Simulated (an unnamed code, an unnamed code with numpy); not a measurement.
# SiC (Moissanite 3C): hot electrons and the phonons, part 3 of 4

Aim: follow the phonons of SiC (Moissanite 3C) as the electron temperature rises. The cell was relaxed beforehand at this level; its volume lies 2.0 % under that of the starting entry.

unnamed code; DFT LDA, scalar-relativistic, plane waves, PAW.

So far, highest frequency (cm⁻¹): step 4 (phonons, smearing width 0.05 eV, width 0.05 eV) 971. The relaxed cell has a = 4.329 Å (conventional setting).

## Step 8: Phonons, smearing width 0.5 eV, width 0.5 eV

The geometry of step 6 again, with the smearing width changed.

Contents of input.yaml:

```yaml
crystal:
  lattice:
    - [0.0, 2.1644841291, 2.1644841291]
    - [2.1644841291, 0.0, 2.1644841291]
    - [2.1644841291, 2.1644841291, 0.0]
  atoms:
    - { symbol: Si, position: [0.0, 0.0, 0.0] }
    - { symbol: C, position: [0.75, 0.75, 0.75] }
kpoints:
  mp_grid: { grid: [14, 14, 14] }
hamiltonian:
  xc: lda
scf:
  occupations: { method: fermi_dirac, width: 0.5 }
  n_extra_bands: 8
output:
  eigenvalues: true
phonons:
  method: dfpt
  qmesh: [2, 2, 2]
  temperatures: { t_max: 1000, t_step: 50 }
  qpath:
    path:
      - [[0.0, 0.0, 0.0], [-0.5, -0.5, 0.0], [-0.375, -0.375, 0.25]]
      - [[-0.375, 0.0, 0.375], [0.0, 0.0, 0.0], [0.0, 0.0, 0.5], [-0.5, -0.25, 0.25], [-0.5, -0.5, 0.0]]
    npoints: 10
```

Started as:

```console
> dft run input.yaml --threads 4 --pin off --max-ram 8192MiB --backend cpu --events-out ev --progress --plain --runs-dir out
```

Numbers of over 12 decimals in the logs are rounded to 6 here.

Log:

```text
[...]
Crystal: 2 atoms, lattice volume = 20.281 Å³
Basis set: ecut = 420 eV, 411 PW (Γ), exchange–correlation on 48×48×48 points (8 copies of the dense FFT grid, shifted against one another)
Bands: 12, of which v1, the nominal top of the filled ones, is band 4 counted from 1 (3 counted from 0)
Symmetry: 24 space group operations
k-points: 104 of 2744 (time reversal used)
[...]
optical modes at Γ + LO–TO along q̂ = [0.0000, 1.0000, 0.0000]:
      ω (cm⁻¹)  modes    IR ((D/Å)²/amu)
        786.17      2            40.9120
        963.79      1            20.4560
  optical modes at Γ + LO–TO along q̂ = [0.0000, 0.0000, 1.0000]:
      ω (cm⁻¹)  modes    IR ((D/Å)²/amu)
        786.17      2            40.9120
        963.79      1            20.4560
--- Phonons (arbitrary-q DFPT): 3 irreducible q on the 2×2×2 mesh ---
[...]
interpolated dispersion: 63 rows × 6 modes
[...]
[key lines of the parts left out:]
SCF converged after 7 iterations
Free energy (F): -852.224070 eV
Fermi energy:    10.636252 eV
```

Run time: 24 s. Hardware: 4 threads of Arm Neoverse V1, shared host; peak memory 0.67 GiB; 91 s of CPU time.

LO-TO term included. Phonon branches along the path, in cm⁻¹:

```
    point  branch 1  branch 2  branch 3  branch 4  branch 5  branch 6
        Γ         0         0         0       786       786       964
  halfway       251       251       396       774       774       912
        X       361       361       610       766       766       827
  halfway       355       392       595       766       769       821
        U       336       453       556       767       772       812
jump to K       336       453       556       767       772       812
  halfway       205       306       414       776       781       889
        Γ         0         0         0       786       786       964
  halfway       181       181       393       778       778       914
        L       258       258       598       769       769       832
  halfway       307       388       564       769       778       813
        W       387       450       536       766       776       805
  halfway       374       398       581       766       771       816
        X       361       361       610       766       766       827
```

The phonon branches as a text plot (rows in cm⁻¹):

```
    944 |******                   **********
    904 |      **               **          **
    863 |        ***           *              **
    823 |           ***********                 *****************
    783 |********************************************************
    743 |
    703 |
    663 |
    622 |            **                                        **
    582 |         ***  ***                      *******      **
    542 |                 **                   *       ******
    502 |        *          ***               *
    462 |       *         ***  *             *          ****
    422 |               **   ** *                      *    **
    382 |      *      **       *            *         *  ********
    341 |    **   *********      *         *         * **
    301 |       **         **   *                  ****
    261 |   *  *             **  ***      *    ******
    221 |    **                **            **
    181 |  *                     ****    *  *
    141 |   *                     ***      *
    100 | **                        **  * *
     60 | *                          *   *
     20 |*                            ***
         Γ           X  U|K            Γ         L        W     X
```

Against step 6 (now smearing width 0.5 eV and width 0.5 eV), the free energy moves by -11.5 meV an atom, the gap on the ground-state mesh goes from 1.30 to 1.32 eV and the log mean frequency goes from 538 cm⁻¹ to 532 cm⁻¹.

## Step 9: Ground state, smearing width 0.9 eV, width 0.9 eV

Against step 7, at the same geometry, the smearing width changes.

input.yaml, the sections that differ from step 8:

```yaml
scf:
  occupations: { method: fermi_dirac, width: 0.9 }
  n_extra_bands: 8
output:
  forces: true
  stress: true
  eigenvalues: true
  populations: true
# crystal, kpoints, hamiltonian: as in step 8
# phonons: removed
```

Log:

```text
[...]
Crystal: 2 atoms, lattice volume = 20.281 Å³
Basis set: ecut = 420 eV, 411 PW (Γ)
Bands: 12, of which v1, the nominal top of the filled ones, is band 4 counted from 1 (3 counted from 0)
Symmetry: 24 space group operations
[...]
k-points: 104 of 2744 (time reversal used)
[...]
k-point 1: bands = [-5.9269, 8.8677, 9.3324, 9.3324, 16.1140, 16.9218, 16.9515, 16.9515, ... 4 higher]
  k-point 2: bands = [-5.6243, 7.5745, 9.1500, 9.1500, 16.0327, 17.2463, 17.2463, 17.5959, ... 4 higher]
  k-point 103: bands = [-0.6286, 2.3223, 4.4434, 4.7337, 14.3477, 17.9532, 19.3178, 20.2218, ... 4 higher]
--- Löwdin populations: 2 sites ---
  site symbol       q [e]
     0     Si      2.9646
     1      C      4.9421
  spilling = 0.011668 (of n_electrons = 8.000000)
[key lines of the parts left out:]
SCF converged after 6 iterations
Free energy (F): -852.401660 eV
Fermi energy:    10.860430 eV
P = ⅓ Tr σ = 1.4376 GPa (14.376 kbar)
```

Run time: 1.1 s. Hardware: 4 threads; peak memory 0.3 GiB; 3.7 s of CPU time.

Against step 7 (now smearing width 0.9 eV and width 0.9 eV), the free energy moves by -88.8 meV an atom and the pressure goes from 0.06 to 1.44 GPa.

## Step 10: Phonons, smearing width 0.9 eV, width 0.9 eV

The geometry of step 8 again, with the smearing width changed.

input.yaml, the sections that differ from step 9:

```yaml
output:
  eigenvalues: true
phonons:
  method: dfpt
  qmesh: [2, 2, 2]
  temperatures: { t_max: 1000, t_step: 50 }
  qpath:
    path:
      - [[0.0, 0.0, 0.0], [-0.5, -0.5, 0.0], [-0.375, -0.375, 0.25]]
      - [[-0.375, 0.0, 0.375], [0.0, 0.0, 0.0], [0.0, 0.0, 0.5], [-0.5, -0.25, 0.25], [-0.5, -0.5, 0.0]]
    npoints: 10
# crystal, kpoints, hamiltonian, scf: as in step 9
```

Log:

```text
[...]
Crystal: 2 atoms, lattice volume = 20.281 Å³
Basis set: ecut = 420 eV, 411 PW (Γ), exchange–correlation on 48×48×48 points (8 copies of the dense FFT grid, shifted against one another)
Bands: 12, of which v1, the nominal top of the filled ones, is band 4 counted from 1 (3 counted from 0)
Symmetry: 24 space group operations
k-points: 104 of 2744 (time reversal used)
[...]
optical modes at Γ + LO–TO along q̂ = [0.0000, 1.0000, 0.0000]:
      ω (cm⁻¹)  modes    IR ((D/Å)²/amu)
        763.95      2            40.9120
        945.75      1            20.4560
  optical modes at Γ + LO–TO along q̂ = [0.0000, 0.0000, 1.0000]:
      ω (cm⁻¹)  modes    IR ((D/Å)²/amu)
        763.95      2            40.9120
        945.75      1            20.4560
--- Phonons (arbitrary-q DFPT): 3 irreducible q on the 2×2×2 mesh ---
[...]
interpolated dispersion: 63 rows × 6 modes
[...]
[key lines of the parts left out:]
SCF converged after 7 iterations
Free energy (F): -852.401661 eV
Fermi energy:    10.860431 eV
```

It took 27 s on 4 threads; peak memory 0.7 GiB.

Against step 8 (now smearing width 0.9 eV and width 0.9 eV), the free energy moves by -88.8 meV an atom, the log mean frequency goes from 532 cm⁻¹ to 512 cm⁻¹ and the mean frequency goes from 587 cm⁻¹ to 568 cm⁻¹.

## Step 11: The series

This step: DFT LDA, scalar-relativistic, plane waves, PAW (unnamed code with numpy post-processing).

At the cell of the ground state; adiabatic phonons, no LO-TO term. Series, by row:

```
Fermi-Dirac width x as an electron temperature (eV)  electron temperature (K)  pressure change (GPa)  gap between the band sets (eV)  Fermi level - valence top (eV)  largest force component (eV/Å)  highest Γ mode (cm⁻¹)  lowest optical Γ mode (cm⁻¹)  lowest mode off Γ (cm⁻¹)
                                               0.05                       580                      0                           1.301                          0.6903                               0                  797.6                         797.6                     259.5
                                                0.2                      2321                 -0.003                           1.302                          0.8619                               0                  796.6                         796.6                     259.5
                                                0.5                      5802                  0.061                           1.323                           1.162                               0                  786.2                         786.2                     257.7
                                                0.9                     10444                  1.437                           1.395                           1.458                               0                    764                           764                     246.7
```

Frequency against Fermi-Dirac width x as an electron temperature:

```
Fermi-Dirac width x as an electron temperature (eV)  highest Γ mode (cm⁻¹)  lowest optical Γ mode (cm⁻¹)  lowest mode off Γ (cm⁻¹)
                                              0.050                    798                           798                       260
                                              0.200                    797                           797                       260
                                              0.500                    786                           786                       258
                                              0.900                    764                           764                       247
```

[end of part 3 of 4]

[Launcher and loader lines and one remark on files are left out of these logs.]

[Logs are printed without paths, hosts, clocks, repeated set-up lines and the standing remarks that a program may print on its own settings, such as how far it seeks lower states.]

[Hosts, paths, dates, database ids (printed as entryN), source tags and the programs' standing remarks are cut or masked in the printed files.]
